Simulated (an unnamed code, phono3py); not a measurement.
Records of electronic-structure calculations.

```xyz
3
Lattice="0.000 3.591 3.591 3.591 0.000 3.591 3.591 3.591 0.000" Properties=species:S:1:pos:R:3 pbc="T T T" subject="SrCl2 (Fm-3m): thermal conductivity with phono3py" method="DFT RPBE, scalar-relativistic, plane waves, PAW; PAW set soft_1; phono3py on the unnamed code's force constants (and 1 further level or step)" program="phono3py 4.10.0 and the unnamed code" settings_of_one_run="third order supercell 2×2×2, 4×4×4 supercell, pair cutoff 3.741 Å, dipole term on, q-mesh of the transport sums 15×15×15, isotopes natural, solver RTA, delta function tetrahedron" cost="21 runs, 12 min in all on 8 threads of Arm Neoverse N1, shared host (the runs of this entry)" notes="The last step of the mesh series (23 to 29) moves κ at 300 K by +1.7 %, while the coarsest mesh gives 50 % of the densest value. A measured thermal conductivity near room temperature is 2.3 W/m/K (arXiv:1611.05481); the calculated 0.972 W/m/K differs by -58 %. The relaxed cell is 9 % larger in volume than the database cell, which softens most phonons and usually lowers κ; no run here tested that. Missing scattering can’t explain a value that is too low; the supercell, the cutoff, the meshes, the functional and the use of 0 K frequencies can." kappa_at_300_k_rta_natural_isotopes_mesh_15x15x15="0.958 W/m/K" kappa_at_300_k_rta_pure_mesh_15x15x15="0.961 W/m/K" kappa_at_300_k_lbte_mesh_15x15x15="0.972 W/m/K" kappa_at_300_k_with_coherences_mesh_15x15x15="1.20 W/m/K" kappa_at_300_k_no_dipole_term_mesh_15x15x15="0.951 W/m/K"
Sr    0.000    0.000    0.000
Cl    1.795    1.795    1.795
Cl    5.386    5.386    5.386
```

[Logs are printed without paths, hosts, clocks, repeated set-up lines and the standing remarks that a program may print on its own settings, such as how far it seeks lower states.]

[Hosts, paths, dates, database ids (printed as entryN), source tags and the programs' standing remarks are cut or masked in the printed files.]

[A step with changed settings may run another functional than the one named; its input shows which.]
